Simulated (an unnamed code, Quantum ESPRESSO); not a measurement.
## GaN: heat capacity C_V against temperature, fitted and tested on a withheld row

System: GaN, 1 Ga and 1 N in the cell, space group F-43m. Cell as run: a = 3.152, b = 3.152, c = 3.152 Å, angles 60.0, 60.0, 60.0°, 2 atoms.

Method: DFT LDA, scalar-relativistic, plane waves, JTH PAW pseudopotentials (Quantum ESPRESSO 7.5). Settings shared by all rows: cutoff 50 Ry, 12×12×12 k-mesh, fixed occupations, 4×4×4 q-mesh, acoustic sum rule “simple”, DOS mesh 17×17×17. QE JTH and the unnamed code, PAW differ by 0.8 cm⁻¹ in the root mean square and by 1.4 cm⁻¹ at most, 0.2 % of the highest mode compared (acoustic modes at Γ left out; ph.x's values are those before the sum rule); the two use different potentials, and the cell was not relaxed for the second set. These are harmonic frequencies at zero temperature: anharmonic shifts and linewidths and thermal expansion are left out. The structure comes from a database and need not be the phase that is stable at ambient conditions.

Harmonic thermodynamic functions per atom, summed over the density of states scaled to three modes an atom; melting is ignored.

Results; the value marked ? is withheld:

```csv
temperature (K),heat capacity C_V (J/mol-atom/K)
0,0.00
50,1.80
100,6.38
200,13.00
300,17.45
400,20.05
500,21.56
600,22.49
700,23.09
800,23.50
900,?
1000,24.00
```

Choose a law, fit it, and give the withheld heat capacity C_V (temperature = 900 K).

**Law.** At high temperature the harmonic heat capacity approaches 3R as C_V = 3R (1 − Θ²/20T²), a straight line in 1/T², with Θ the second-moment Debye temperature. Only rows above 0.85 × 3R are used. In symbols, C_V = c0 + c1 (10⁴/T²), with heat capacity C_V in J/mol-atom/K.

**Fit.** Least squares on 5 rows: the means are 0.0227622 for 10⁴/T² and 22.928 for the value; the sums about the means are Sxx = 5.4166e-4 and Sxy = -0.0439232. So c1 = Sxy/Sxx = -81.0906 and c0 = 22.928 − c1 × 0.0227622 = 24.7738.

```csv
temperature (K),10⁴/T²,computed,fit,computed − fit
500,0.04,21.56,21.530,0.030
600,0.027778,22.49,22.521,-0.031
700,0.020408,23.09,23.119,-0.029
800,0.015625,23.50,23.507,-0.007
1000,0.01,24.00,23.963,0.037
```

The intercept, 24.77, stands against 3R = 24.94 J/(mol K). From the slope, Θ = √(−20 × 10⁴ c1 / c0) = 809 K. The 1/T⁴ term that the line leaves out flattens the slope, so this Θ is somewhat low.

**Prediction.** At temperature = 900 K, 10⁴/T² = 0.012346, so the law predicts 23.773 J/mol-atom/K. The computed value is 23.79 J/mol-atom/K, 0.017 above the prediction (0.1 % of it). The row lies between fitted rows, so this is an interpolation. The miss is smaller than the rms residual of the fit, 0.029.

Measured cost of this study's runs, whether or not they are used above (LDA, GaN, 2 atoms, k-mesh 12×12×12, cutoff 50 Ry), on shared hosts:

| program | run | q-mesh | hardware | wall time |
| --- | --- | --- | --- | --- |
| Quantum ESPRESSO's pw.x | SCF | – | 4 MPI ranks of Arm Neoverse N1 | 9.6 s |
| Quantum ESPRESSO's ph.x | phonons by linear response | 4×4×4 | 4 MPI ranks of Arm Neoverse N1 | 1.9 h |
| Quantum ESPRESSO's matdyn.x | phonon density of states | 4×4×4 | 1 thread of Arm Neoverse N1 | 13 s |

Each time is that of one step. Some steps read the files of earlier runs, which need not all be listed here.

[Host names and launcher messages were left out of these logs when they were recorded.]

[Logs are printed without paths, hosts, clocks, repeated set-up lines and the standing remarks that a program may print on its own settings, such as how far it seeks lower states.]

[Hosts, paths, dates, database ids (printed as entryN), source tags and the programs' standing remarks are cut or masked in the printed files.]
